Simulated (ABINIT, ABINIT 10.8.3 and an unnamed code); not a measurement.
## Do two plane-wave codes agree on MgH2 (P4_2/mnm)?

At matched settings, how closely do two programs agree for MgH2 (P4_2/mnm)?

Main program and level: ABINIT 10.8.3 and the unnamed code; PBE and many-body steps on it, plane waves.

**1. Starting point**

Symmetry: P4_2/mnm, No. 136, tetragonal system. Conventional cell: a = 4.517 Å, b = 4.517 Å, c = 3.020 Å, α = 90.00°, β = 90.00°, γ = 90.00°. Nearest to Mg lie 6 H at 1.95 Å. H has 3 Mg at 1.95 Å nearest. Farther neighbours are not listed.

The cell and positions come from the Crystallography Open Database and are kept as given unless a step says otherwise.

**2. Empty states on the mesh, 4×4×4 mesh, 415 bands**

This step: ABINIT 10.8.3; DFT, PBE, plane waves, norm-conserving pseudopotentials.

The sums over transitions need many empty states on a uniform mesh; this step solves for them.

The input, run.abi:

```
acell 3*1.0 Angstrom
rprim 
  4.516800000000 0.000000000000 0.000000000000
  0.000000000000 4.516800000000 0.000000000000
  0.000000000000 0.000000000000 3.020500000000
ntypat 2
znucl 12 1
natom 6
typat 1 1 2 2 2 2
xred 
  0.000000000000 0.000000000000 0.000000000000
  0.500000000000 0.500000000000 0.500000000000
  0.306000000000 0.306000000000 0.000000000000
  0.194000000000 0.806000000000 0.500000000000
  0.694000000000 0.694000000000 0.000000000000
  0.806000000000 0.194000000000 0.500000000000
pp_dirpath "pseudos"
pseudos "Mg.upf, H.upf"
ecut 38
ngkpt 4 4 4
nshiftk 1
shiftk 0 0 0
kptopt 1
chksymbreak 0
irdden 1
istwfk *1
nband 415
prtvol 0
optdriver 6
gwr_task "HDIAGO"
paral_kgb 0
occopt 1
indata_prefix "in"
outdata_prefix "out"
tmpdata_prefix "tmp"
```

On the command line:

```bash
> OMP_NUM_THREADS=1 mpirun -n 4 abinit run.abi > log
```

Log:

```text
.Version 10.8.3 of ABINIT. v10.8.2 released Aug 2026.

 Symmetries : space group P4_2/m n m (#136); Bravais tP (primitive tetrag.)
[... echo of the input left out ...]
== DATASET  1 ==================================================================
-   mpi_nproc: 4, omp_nthreads: 1 (-1 if OMP is not activated)

--- !DatasetInfo
iteration_state: {dtset: 1, }
dimensions: {natom: 6, nkpt: 18, mband: 415, nsppol: 1, nspinor: 1, nspden: 1, mpw: 4696, }
cutoff_energies: {ecut:  38.0, pawecutdg:  -1.0, }
[...]
Indirect band gap semiconductor
 Fundamental gap:     3.895 (eV)
   VBM:     0.402 (eV) at k: [ 2.5000E-01,  0.0000E+00,  0.0000E+00]
   CBM:     4.297 (eV) at k: [ 5.0000E-01,  5.0000E-01,  5.0000E-01]
 Direct gap:         4.666 (eV) at k: [ 2.5000E-01,  2.5000E-01,  5.0000E-01]

== END DATASET(S) ==============================================================
================================================================================

 -outvars: echo values of variables after computation  --------
           etotal      0.0000000000E+00
            nband         415
             nkpt          18
          spgroup         136
 [... the other variables as echoed above ...]

 Calculation completed.
```

It took 6 min on 4 MPI ranks of Arm Neoverse V1, shared host; peak memory 4.9 GiB.

This step gave:

```yaml
gap: 3.895 eV
k_of_the_valence_top: 0.25, 0, 0
k_of_the_conduction_bottom: 0.5, 0.5, 0.5
least_direct_gap: 4.666 eV
k_points_computed: 18
lowest_point_of_the_top_converged_band_above_the_valence_top: 191.7578 eV
```

On this mesh the gap is 3.895 eV.

The density comes from a self-consistent run that is not shown.

**3. Screening, 4×4×4 mesh, 173 bands, screening to 176.9 eV**

The RPA dielectric matrix is built and inverted for each q.

This step: RPA screening on PBE, plane waves, norm-conserving pseudopotentials.

run.abi, as its differences from that of step 2:

```diff
@@ -24,10 +24,11 @@
 chksymbreak 0
-irdden 1
 istwfk *1
-nband 415
-prtvol 0
-optdriver 6
-gwr_task "HDIAGO"
-paral_kgb 0
 occopt 1
+irdwfk 1
+optdriver 3
+nband 173
+ecuteps 6.5
+inclvkb 2
+awtr 1
+symchi 1
 indata_prefix "in"
```

Log:

```text
.Version 10.8.3 of ABINIT. v10.8.2 released Aug 2026.

 Symmetries : space group P4_2/m n m (#136); Bravais tP (primitive tetrag.)
[... echo of the input left out ...]
== DATASET  1 ==================================================================
-   mpi_nproc: 4, omp_nthreads: 1 (-1 if OMP is not activated)

--- !DatasetInfo
iteration_state: {dtset: 1, }
dimensions: {natom: 6, nkpt: 18, mband: 173, nsppol: 1, nspinor: 1, nspden: 1, mpw: 4696, }
cutoff_energies: {ecut:  38.0, pawecutdg:  -1.0, }
electrons: {nelect:   2.40000000E+01, charge:   0.00000000E+00, occopt:   1.00000000E+00, tsmear:   1.00000000E-02, }

 SCREENING: Calculation of the susceptibility and dielectric matrices

 Based on a program developped by R.W. Godby, V. Olevano, G. Onida, and L. Reining.
 Incorporated in ABINIT by V. Olevano, G.-M. Rignanese, and M. Torrent.
.Using double precision arithmetic ; gwpc =  8

[... cell and pseudopotentials left out ...]
--------------------------------------------------------------------------------

 ==== K-mesh for the wavefunctions ====
 Number of points in the irreducible wedge :    18
[... list of points left out ...]
 Together with 16 symmetry operations and time-reversal symmetry
 yields    64 points in the full Brillouin Zone.

 ==== Q-mesh for the screening function ====
 Number of points in the irreducible wedge :    18
[... list of points left out ...]
 Together with 16 symmetry operations and time-reversal symmetry
 yields    64 points in the full Brillouin Zone.

 setmesh: FFT mesh size selected  =    36x   36x   24
          total number of points  =        31104

 vcoul_init : cutoff-mode = AUXILIARY_FUNCTION
 q-points for optical limit:   1
     1)      0.000010    0.000020    0.000030

- screening: taking advantage of time-reversal symmetry
- Maximum band index for partially occupied states nbvw = 12
- Remaining bands to be divided among processors   nbcw = 161
- Number of bands treated by each node ~40

 Number of electrons calculated from density =   24.0000; Expected =   24.0000
 average of density, n =  0.057713
 r_s =    1.6053
 omega_plasma =   23.1736 [eV]

 calculating chi0 at frequencies [eV] :
  1    0.000000E+00    0.000000E+00
  2    0.000000E+00    2.317355E+01

--------------------------------------------------------------------------------
  q-point number  1        q = ( 0.000000, 0.000000, 0.000000) [r.l.u.]
--------------------------------------------------------------------------------
[... chi0 elements left out ...]
 For q-point:  0.000010 0.000020 0.000030
  dielectric constant =   3.6619
  dielectric constant without local fields =   4.0598

  Average fulfillment of the sum rule on Im[epsilon] for q-point    1 :     66.91  [%]
[... wings left out ...]
  q-point number  2        q = ( 0.250000, 0.000000, 0.000000) [r.l.u.]
--------------------------------------------------------------------------------
[... chi0 elements left out ...]
  Average fulfillment of the sum rule on Im[epsilon] for q-point    2 :     73.54  [%]

 [... 16 further q-points ...]
```

It took 3.9 min on 4 MPI ranks; peak memory 2.4 GiB; 16 min of CPU time.

Numbers from this step:

```
ε∞ with local fields, on this mesh, along the program's q direction : 3.662
the same without local fields                                       : 4.060
plasma frequency                                                    : 23.17 eV
plane waves in the screening matrix                                 : 315
```

Local fields lower ε∞ by 10 %. On a Γ-centred mesh this coarse the value itself is usually too large, while a short band sum pulls it down.

**4. ABINIT, norm-conserving, Godby-Needs plasmon pole**

The self-energy is evaluated for the states that the input lists, and the levels follow from it, in one-shot runs by the linearised quasiparticle equation.

This step: G0W0 on PBE, plane waves, norm-conserving pseudopotentials.

run.abi, as its differences from that of step 3:

```diff
@@ -27,8 +27,21 @@
 irdwfk 1
-optdriver 3
+optdriver 4
 nband 173
+gwcalctyp 0
+ecutsigx 38
+symsigma 1
+nkptgw 4
+kptgw 
+  0.2500000000 0.0000000000 0.0000000000
+  0.5000000000 0.5000000000 0.5000000000
+  0.2500000000 0.2500000000 0.5000000000
+  0.0000000000 0.0000000000 0.0000000000
+bdgw 
+  11 14
+  11 14
+  11 14
+  10 14
 ecuteps 6.5
-inclvkb 2
-awtr 1
-symchi 1
+irdscr 1
+ppmodel 1
 indata_prefix "in"
```

Log:

```text
.Version 10.8.3 of ABINIT. v10.8.2 released Aug 2026.

 Symmetries : space group P4_2/m n m (#136); Bravais tP (primitive tetrag.)
[... echo of the input left out ...]
== DATASET  1 ==================================================================
-   mpi_nproc: 4, omp_nthreads: 1 (-1 if OMP is not activated)

--- !DatasetInfo
iteration_state: {dtset: 1, }
dimensions: {natom: 6, nkpt: 18, mband: 173, nsppol: 1, nspinor: 1, nspden: 1, mpw: 4696, }
cutoff_energies: {ecut:  38.0, pawecutdg:  -1.0, }
electrons: {nelect:   2.40000000E+01, charge:   0.00000000E+00, occopt:   1.00000000E+00, tsmear:   1.00000000E-02, }

 SIGMA: Calculation of the GW corrections

 Based on a program developped by R.W. Godby, V. Olevano, G. Onida, and L. Reining.
 Incorporated in ABINIT by V. Olevano, G.-M. Rignanese, and M. Torrent.
.Using double precision arithmetic ; gwpc =  8

[... cell and pseudopotentials left out ...]
--------------------------------------------------------------------------------

 ==== K-mesh for the wavefunctions ====
 Number of points in the irreducible wedge :    18
[... list of points left out ...]
 Together with 16 symmetry operations and time-reversal symmetry
 yields    64 points in the full Brillouin Zone.

 ==== Q-mesh for screening function ====
 Number of points in the irreducible wedge :    18
[... list of points left out ...]
 Together with 16 symmetry operations and time-reversal symmetry
 yields    64 points in the full Brillouin Zone.

 vcoul_init : cutoff-mode = AUXILIARY_FUNCTION
 q-points for optical limit:   1
     1)      0.000010    0.000020    0.000030
 setmesh: FFT mesh size selected  =    48x   48x   32
          total number of points  =        73728

 Number of electrons calculated from density =   24.0000; Expected =   24.0000
 average of density, n =  0.057713
 r_s =    1.6053
 omega_plasma =   23.1736 [eV]

 === KS Band Gaps ===
  >>>> For spin  1
   Minimum direct gap =   4.6658 [eV], located at k-point      :   0.2500  0.2500  0.5000
   Fundamental gap    =   3.8953 [eV], Top of valence bands at :   0.2500  0.0000  0.0000
                                       Bottom of conduction at :   0.5000  0.5000  0.5000
 SIGMA fundamental parameters:
 PLASMON POLE MODEL  1
 number of plane-waves for SigmaX                 4651
 number of plane-waves for SigmaC and W            315
 number of plane-waves for wavefunctions          4651
 number of bands                                   173
 number of independent spin polarizations            1
 number of spinorial components                      1
 number of k-points in IBZ                          18
 number of q-points in IBZ                          18
 number of symmetry operations                      16
 number of k-points in BZ                           64
 number of q-points in BZ                           64
 number of frequencies for dSigma/dE                 9
 frequency step for dSigma/dE [eV]                0.25
 number of omega for Sigma on real axis              0
 max omega for Sigma on real axis  [eV]           0.00
 zcut for avoiding poles [eV]                     0.10

 EPSILON^-1 parameters (SCR file):
 dimension of the eps^-1 matrix on file            315
 dimension of the eps^-1 matrix used               315
 number of plane-waves for wavefunctions          4651
 number of bands                                   173
 number of q-points in IBZ                          18
 number of frequencies                               2
 number of real frequencies                          1
 number of imag frequencies                          1

 matrix elements of self-energy operator (all in [eV])

 Perturbative Calculation

--- !SelfEnergy_ee
iteration_state: {dtset: 1, }
kpoint     : [   0.250,    0.000,    0.000, ]
spin       : 1
KS_gap     :    4.798
QP_gap     :    6.766
Delta_QP_KS:    1.968
data: !SigmaeeData |
     Band     E0 <VxcDFT>   SigX SigC(E0)      Z dSigC/dE  Sig(E)    E-E0       E
       11  -0.710 -11.185 -15.060   1.995   0.774  -0.291 -12.641  -1.456  -2.166
       12   0.402 -11.630 -15.054   1.670   0.781  -0.280 -13.000  -1.370  -0.968
       13   5.200  -8.565  -4.388  -3.449   0.822  -0.216  -7.966   0.599   5.798
       14   6.926  -8.266  -3.848  -3.704   0.816  -0.226  -7.684   0.582   7.508

--- !SelfEnergy_ee
iteration_state: {dtset: 1, }
kpoint     : [   0.500,    0.500,    0.500, ]
spin       : 1
KS_gap     :    4.769
QP_gap     :    6.907
Delta_QP_KS:    2.138
data: !SigmaeeData |
     Band     E0 <VxcDFT>   SigX SigC(E0)      Z dSigC/dE  Sig(E)    E-E0       E
       11  -0.472 -11.049 -14.865   1.927   0.776  -0.288 -12.516  -1.467  -1.939
       12  -0.472 -11.049 -14.865   1.927   0.776  -0.288 -12.516  -1.467  -1.939
[...]
--- !SelfEnergy_ee
iteration_state: {dtset: 1, }
kpoint     : [   0.250,    0.250,    0.500, ]
spin       : 1
KS_gap     :    4.666
QP_gap     :    6.748
Delta_QP_KS:    2.083
data: !SigmaeeData |
     Band     E0 <VxcDFT>   SigX SigC(E0)      Z dSigC/dE  Sig(E)    E-E0       E
[...]
--- !SelfEnergy_ee
iteration_state: {dtset: 1, }
kpoint     : [   0.000,    0.000,    0.000, ]
spin       : 1
KS_gap     :    5.246
QP_gap     :    6.963
Delta_QP_KS:    1.717
data: !SigmaeeData |
     Band     E0 <VxcDFT>   SigX SigC(E0)      Z dSigC/dE  Sig(E)    E-E0       E
[...]
12  -0.039 -11.484 -14.821   1.648   0.779  -0.283 -12.800  -1.316  -1.355
       13   5.207  -6.816  -2.910  -3.423   0.829  -0.206  -6.416   0.400   5.608
       14   5.547  -9.978  -5.729  -3.434   0.814  -0.229  -9.315   0.662   6.210

== END DATASET(S) ==============================================================
================================================================================

 -outvars: echo values of variables after computation  --------
           etotal      0.0000000000E+00
            nband         173
             nkpt          18
          spgroup         136
 [... the other variables as echoed above ...]

 Calculation completed.
```

It took 93 s on 4 MPI ranks; peak memory 2.5 GiB; 6.2 min of CPU time.

Numbers from this step:

```
G0W0 gap on the mesh                         : 5.936 eV
starting gap on the mesh                     : 3.895 eV
k of the valence top                         : 0.25, 0, 0
k of the conduction bottom                   : 0.5, 0.5, 0.5
Z at the valence top                         : 0.781
Z at the conduction bottom                   : 0.821
least direct G0W0 gap on the computed points : 6.748 eV
```

The gap on the mesh goes from 3.90 eV to 5.94 eV, a correction of +2.04 eV.

**5. Screening, 4×4×4 mesh, 173 bands, screening to 176.9 eV**

This step: RPA screening on PBE, plane waves, norm-conserving pseudopotentials.

run.abi, as its differences from that of step 4:

```diff
@@ -27,21 +27,13 @@
 irdwfk 1
-optdriver 4
+optdriver 3
 nband 173
-gwcalctyp 0
-ecutsigx 38
-symsigma 1
-nkptgw 4
-kptgw 
-  0.2500000000 0.0000000000 0.0000000000
-  0.5000000000 0.5000000000 0.5000000000
-  0.2500000000 0.2500000000 0.5000000000
-  0.0000000000 0.0000000000 0.0000000000
-bdgw 
-  11 14
-  11 14
-  11 14
-  10 14
 ecuteps 6.5
-irdscr 1
-ppmodel 1
+inclvkb 2
+awtr 1
+symchi 1
+gwcalctyp 2
+nfreqre 16
+freqremax 40 eV
+nfreqim 8
+spmeth 0
 indata_prefix "in"
```

Log:

```text
.Version 10.8.3 of ABINIT. v10.8.2 released Aug 2026.

 Symmetries : space group P4_2/m n m (#136); Bravais tP (primitive tetrag.)
[... echo of the input left out ...]
== DATASET  1 ==================================================================
-   mpi_nproc: 4, omp_nthreads: 1 (-1 if OMP is not activated)

--- !DatasetInfo
iteration_state: {dtset: 1, }
dimensions: {natom: 6, nkpt: 18, mband: 173, nsppol: 1, nspinor: 1, nspden: 1, mpw: 4696, }
cutoff_energies: {ecut:  38.0, pawecutdg:  -1.0, }
electrons: {nelect:   2.40000000E+01, charge:   0.00000000E+00, occopt:   1.00000000E+00, tsmear:   1.00000000E-02, }

 SCREENING: Calculation of the susceptibility and dielectric matrices

 Based on a program developped by R.W. Godby, V. Olevano, G. Onida, and L. Reining.
 Incorporated in ABINIT by V. Olevano, G.-M. Rignanese, and M. Torrent.
.Using double precision arithmetic ; gwpc =  8

[... cell and pseudopotentials left out ...]
--------------------------------------------------------------------------------

 ==== K-mesh for the wavefunctions ====
 Number of points in the irreducible wedge :    18
[... list of points left out ...]
 Together with 16 symmetry operations and time-reversal symmetry
 yields    64 points in the full Brillouin Zone.

 ==== Q-mesh for the screening function ====
 Number of points in the irreducible wedge :    18
[... list of points left out ...]
 Together with 16 symmetry operations and time-reversal symmetry
 yields    64 points in the full Brillouin Zone.

 setmesh: FFT mesh size selected  =    36x   36x   24
          total number of points  =        31104

 vcoul_init : cutoff-mode = AUXILIARY_FUNCTION
 q-points for optical limit:   1
     1)      0.000010    0.000020    0.000030

- screening: taking advantage of time-reversal symmetry
- Maximum band index for partially occupied states nbvw = 12
- Remaining bands to be divided among processors   nbcw = 161
- Number of bands treated by each node ~40

 Number of electrons calculated from density =   24.0000; Expected =   24.0000
 average of density, n =  0.057713
 r_s =    1.6053
 omega_plasma =   23.1736 [eV]

 calculating chi0 at frequencies [eV] :
  1    0.000000E+00    0.000000E+00
  2    2.666667E+00    0.000000E+00
  3    5.333333E+00    0.000000E+00
[...]
23    0.000000E+00    5.901901E+01
 24    0.000000E+00    8.309941E+01

--------------------------------------------------------------------------------
  q-point number  1        q = ( 0.000000, 0.000000, 0.000000) [r.l.u.]
--------------------------------------------------------------------------------
[... chi0 elements left out ...]
  [... further frequencies ...]

 No. of calculated frequencies >  15, stop printing
 For q-point:  0.000010 0.000020 0.000030
  dielectric constant =   3.6619
  dielectric constant without local fields =   4.0598

  Average fulfillment of the sum rule on Im[epsilon] for q-point    1 :     66.91  [%]
[... wings left out ...]
  q-point number  2        q = ( 0.250000, 0.000000, 0.000000) [r.l.u.]
--------------------------------------------------------------------------------
[... chi0 elements left out ...]
  [... further frequencies ...]

 No. of calculated frequencies >  15, stop printing
  Average fulfillment of the sum rule on Im[epsilon] for q-point    2 :     73.54  [%]

 [... 16 further q-points ...]
```

It took 27 min on 4 MPI ranks; peak memory 2.5 GiB; 1.8 h of CPU time.

This step gave:

```yaml
eps_infinity_with_local_fields_on_this_mesh_along_the_program_s_q_direction: 3.662
the_same_without_local_fields: 4.060
plasma_frequency: 23.17 eV
plane_waves_in_the_screening_matrix: 315
```

(Part 1 of 3 ends here.)

[Paths, hosts, dates, memory and timing lines, banners, echoed tables and standing remarks are left out of the program output.]

[Logs are printed without paths, hosts, clocks, repeated set-up lines and the standing remarks that a program may print on its own settings, such as how far it seeks lower states.]

[Runs of the session that timed out or met a known fault of the program may be left out.]

[Hosts, paths, dates, database ids (printed as entryN), source tags and the programs' standing remarks are cut or masked in the printed files.]

[G0W0 gaps are taken among the corrected bands and points alone; a level outside them can change the order at an edge.]

[Where the unnamed code stands beside ABINIT at settings called matched, ABINIT's density can come from a denser mesh and the files from another edition; pairs whose starting gaps differed by over 0.03 eV were left out, so agreement reads better than it is.]
